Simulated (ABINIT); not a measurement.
# CsNbN2 (Fd-3m): G0W0 with ABINIT, start to end, part 3 of 3

How does a plane-wave GW calculation on CsNbN2 (Fd-3m) run from the first input to the gap?

ABINIT 10.8.3; PBEsol and many-body steps on it, plane waves. Known limits of the many-body steps: not at the basis limit; no spin-orbit coupling; coarse k mesh.

So far. Step 4 (Empty states on the mesh, 2×2×2 mesh, 275 bands): On this mesh the gap is 1.589 eV. Step 5 (Screening, 2×2×2 mesh, 251 bands, screening to 130.6 eV): Local fields lower ε∞ by 8 %. On a Γ-centred mesh this coarse the value itself is usually too large, while a short band sum pulls it down.

## Step 6: Self-energy, 2×2×2 mesh, 251 bands, screening to 130.6 eV

The self-energy is evaluated for the states that the input lists, and the levels follow from it, in one-shot runs by the linearised quasiparticle equation.

This step: G0W0 on PBEsol, plane waves, norm-conserving pseudopotentials.

The input, run.abi:

```
acell 3*1.0 Angstrom
rprim 
  -0.000000000000 4.481159291200 4.481159291200
  4.481159291200 -0.000000000000 4.481159291200
  4.481159291200 4.481159291200 -0.000000000000
ntypat 3
znucl 55 41 7
natom 8
typat 1 1 2 2 3 3 3 3
xred 
  0.250000000000 0.250000000000 0.250000000000
  0.000000000000 -0.000000000000 0.000000000000
  0.750000000000 0.750000000000 0.750000000000
  0.500000000000 0.500000000000 0.500000000000
  0.625000000000 0.625000000000 0.625000000000
  0.125000000000 0.625000000000 0.625000000000
  0.625000000000 0.125000000000 0.625000000000
  0.625000000000 0.625000000000 0.125000000000
pp_dirpath "pseudos"
pseudos "Cs.upf, Nb.upf, N.upf"
ecut 37
ngkpt 2 2 2
nshiftk 1
shiftk 0 0 0
kptopt 1
chksymbreak 0
istwfk *1
occopt 1
irdwfk 1
optdriver 4
nband 251
gwcalctyp 0
ecutsigx 37
symsigma 1
nkptgw 2
kptgw 
  0.5000000000 0.0000000000 0.0000000000
  0.0000000000 0.0000000000 0.0000000000
bdgw 
  30 34
  30 34
ecuteps 4.8
irdscr 1
ppmodel 1
indata_prefix "in"
outdata_prefix "out"
tmpdata_prefix "tmp"
```

Command:

```sh
$ OMP_NUM_THREADS=1 mpirun -n 4 abinit run.abi > log
```

Numbers of over 12 decimals in the logs are rounded to 6 here.

Log:

```text
.Version 10.8.3 of ABINIT. v10.8.2 released Aug 2026.

 Symmetries : space group Fd -3 m (#227); Bravais cF (face-center cubic)
[... echo of the input left out ...]
== DATASET  1 ==================================================================
-   mpi_nproc: 4, omp_nthreads: 1 (-1 if OMP is not activated)

--- !DatasetInfo
iteration_state: {dtset: 1, }
dimensions: {natom: 8, nkpt: 3, mband: 251, nsppol: 1, nspinor: 1, nspden: 1, mpw: 13107, }
cutoff_energies: {ecut:  37.0, pawecutdg:  -1.0, }
electrons: {nelect:   6.40000000E+01, charge:   0.00000000E+00, occopt:   1.00000000E+00, tsmear:   1.00000000E-02, }

 SIGMA: Calculation of the GW corrections

 Based on a program developped by R.W. Godby, V. Olevano, G. Onida, and L. Reining.
 Incorporated in ABINIT by V. Olevano, G.-M. Rignanese, and M. Torrent.
.Using double precision arithmetic ; gwpc =  8

[... cell and pseudopotentials left out ...]
--------------------------------------------------------------------------------

 ==== K-mesh for the wavefunctions ====
 Number of points in the irreducible wedge :     3
[... list of points left out ...]
 Together with 48 symmetry operations and time-reversal symmetry
 yields     8 points in the full Brillouin Zone.

 ==== Q-mesh for screening function ====
 Number of points in the irreducible wedge :     3
[... list of points left out ...]
 Together with 48 symmetry operations and time-reversal symmetry
 yields     8 points in the full Brillouin Zone.

 vcoul_init : cutoff-mode = AUXILIARY_FUNCTION
 q-points for optical limit:   1
     1)      0.000010    0.000020    0.000030
 setmesh: FFT mesh size selected  =    72x   72x   72
          total number of points  =       373248

 Number of electrons calculated from density =   64.0000; Expected =   64.0000
 average of density, n =  0.052697
 r_s =    1.6547
 omega_plasma =   22.1435 [eV]

 === KS Band Gaps ===
  >>>> For spin  1
   Minimum direct gap =   1.6023 [eV], located at k-point      :   0.0000  0.0000  0.0000
   Fundamental gap    =   1.5889 [eV], Top of valence bands at :   0.5000  0.0000  0.0000
                                       Bottom of conduction at :   0.0000  0.0000  0.0000
 SIGMA fundamental parameters:
 PLASMON POLE MODEL  1
 number of plane-waves for SigmaX                13107
 number of plane-waves for SigmaC and W            609
 number of plane-waves for wavefunctions         13107
 number of bands                                   251
 number of independent spin polarizations            1
 number of spinorial components                      1
 number of k-points in IBZ                           3
 number of q-points in IBZ                           3
 number of symmetry operations                      48
 number of k-points in BZ                            8
 number of q-points in BZ                            8
 number of frequencies for dSigma/dE                 9
 frequency step for dSigma/dE [eV]                0.25
 number of omega for Sigma on real axis              0
 max omega for Sigma on real axis  [eV]           0.00
 zcut for avoiding poles [eV]                     0.10

 EPSILON^-1 parameters (SCR file):
 dimension of the eps^-1 matrix on file            609
 dimension of the eps^-1 matrix used               609
 number of plane-waves for wavefunctions         13107
 number of bands                                   251
 number of q-points in IBZ                           3
 number of frequencies                               2
 number of real frequencies                          1
 number of imag frequencies                          1

 matrix elements of self-energy operator (all in [eV])

 Perturbative Calculation

--- !SelfEnergy_ee
iteration_state: {dtset: 1, }
kpoint     : [   0.500,    0.000,    0.000, ]
spin       : 1
KS_gap     :    2.084
QP_gap     :    2.815
Delta_QP_KS:    0.731
data: !SigmaeeData |
     Band     E0 <VxcDFT>   SigX SigC(E0)      Z dSigC/dE  Sig(E)    E-E0       E
       30   4.094 -14.960 -17.906   3.176   0.760  -0.317 -14.785   0.174   4.268
       31   4.094 -14.960 -17.906   3.176   0.760  -0.317 -14.785   0.174   4.268
       32   4.981 -16.049 -18.663   3.067   0.752  -0.329 -15.708   0.340   5.322
       33   7.065 -14.842  -9.572  -3.920   0.794  -0.260 -13.770   1.071   8.136
       34   7.065 -14.842  -9.572  -3.920   0.794  -0.260 -13.770   1.071   8.136

--- !SelfEnergy_ee
iteration_state: {dtset: 1, }
kpoint     : [   0.000,    0.000,    0.000, ]
spin       : 1
KS_gap     :    1.602
QP_gap     :    2.414
Delta_QP_KS:    0.812
data: !SigmaeeData |
     Band     E0 <VxcDFT>   SigX SigC(E0)      Z dSigC/dE  Sig(E)    E-E0       E
       30   4.968 -16.009 -18.622   3.062   0.752  -0.329 -15.671   0.338   5.306
       31   4.968 -16.009 -18.622   3.062   0.752  -0.329 -15.671   0.338   5.306
       32   4.968 -16.009 -18.622   3.062   0.752  -0.329 -15.671   0.338   5.306
       33   6.570 -15.604 -10.197  -3.950   0.789  -0.267 -14.454   1.150   7.720
       34   6.570 -15.604 -10.197  -3.950   0.789  -0.267 -14.454   1.150   7.720

== END DATASET(S) ==============================================================
================================================================================

 -outvars: echo values of variables after computation  --------
           etotal      0.0000000000E+00
            nband         251
             nkpt           3
          spgroup         227
 [... the other variables as echoed above ...]

 Calculation completed.
```

Elapsed: 48 s, on 4 MPI ranks of Arm Neoverse V1, shared host; peak memory 2.5 GiB.

This step gave:

| Quantity | Value |
| --- | --- |
| G0W0 gap on the points computed | 2.398 eV |
| starting gap on the mesh | 1.589 eV |
| k of the valence top | 0.5, 0, 0 |
| k of the conduction bottom | 0, 0, 0 |
| Z at the valence top | 0.752 |
| Z at the conduction bottom | 0.789 |
| least direct G0W0 gap on the computed points | 2.414 eV |

The gap on the mesh goes from 1.59 eV to 2.40 eV, a correction of +0.81 eV.

Limits: finite bands, cutoff and mesh; no spin-orbit coupling; coarse k mesh. v1 is the top filled band, c1 the lowest empty one. Levels before and after the correction, in eV, zero at the valence-band top of each column:

|  | conduction bottom | valence top |
| --- | --- | --- |
| Kohn-Sham | 1.59 | 0.00 |
| G0W0 | 2.40 | 0.00 |

|  | level | energy (eV) |
| --- | --- | --- |
| Kohn-Sham | (0.5 0 0) v3-v2 | -0.887 |
| Kohn-Sham | (0.5 0 0) v1 | 0.000 |
| Kohn-Sham | (0.5 0 0) c1-c2 | 2.084 |
| Kohn-Sham | Γ v3-v1 | -0.013 |
| Kohn-Sham | Γ c1-c2 | 1.589 |
| G0W0 | (0.5 0 0) v3-v2 | -1.054 |
| G0W0 | (0.5 0 0) v1 | 0.000 |
| G0W0 | (0.5 0 0) c1-c2 | 2.814 |
| G0W0 | Γ v3-v1 | -0.016 |
| G0W0 | Γ c1-c2 | 2.398 |

## Step 7: Where the time went

Times are wall times on the hardware named with each run, good to a factor of about two.

| step | time | share | memory (GiB) |
| --- | --- | --- | --- |
| ground state | 91 s | 13 % | 0.66 |
| bands along the symmetry lines | 3.2 min | 26 % | 0.61 |
| empty states on the mesh | 4.4 min | 36 % | 0.52 |
| screening | 2.2 min | 18 % | 3.3 |
| self-energy | 48 s | 7 % | 2.5 |

## Step 8: Outcome

```json
{
  "PBEsol gap": "1.59 eV, indirect (only 13 meV under the direct gap)",
  "G0W0 gap on the mesh": "2.40 eV",
  "GW settings": "2×2×2 mesh, 251 bands, screening to 130.6 eV, Godby-Needs plasmon pole",
  "known limits": "not at the basis limit; no spin-orbit coupling; coarse k mesh"
}
```

**Reading.** G0W0 moves the gap on the mesh from 1.59 eV to 2.40 eV (+0.81 eV), with Z of 0.75 and 0.79 at the edges. Local fields lower the RPA ε∞ on this mesh from 14.74 to 13.52; a Γ-centred mesh this coarse tends to raise both, most where the direct gap is narrow, while a short band sum lowers them. Only 2 of the mesh's irreducible points were corrected, so a valley elsewhere could overtake. Bands and cutoff are finite, so the gap is not at the basis limit. The miss can reach some tenths of an eV and take either sign; the mesh is an error of its own. In the G0W0 run levels were corrected at 2 k points alone, so a gap called «on the mesh» is the least over those, and an edge elsewhere would be missed. The 2×2×2 mesh is coarse for this cell, which bears on the long-range parts of exchange and screening. The many-body steps are scalar-relativistic: spin-orbit coupling is not in them.

[Paths, hosts, dates, memory and timing lines, banners, echoed tables and standing remarks are left out of the program output.]

[Logs are printed without paths, hosts, clocks, repeated set-up lines and the standing remarks that a program may print on its own settings, such as how far it seeks lower states.]

[Runs of the session that timed out or met a known fault of the program may be left out.]

[Hosts, paths, dates, database ids (printed as entryN), source tags and the programs' standing remarks are cut or masked in the printed files.]

[G0W0 gaps are taken among the corrected bands and points alone; a level outside them can change the order at an edge.]

[Where the unnamed code stands beside ABINIT at settings called matched, ABINIT's density can come from a denser mesh and the files from another edition; pairs whose starting gaps differed by over 0.03 eV were left out, so agreement reads better than it is.]
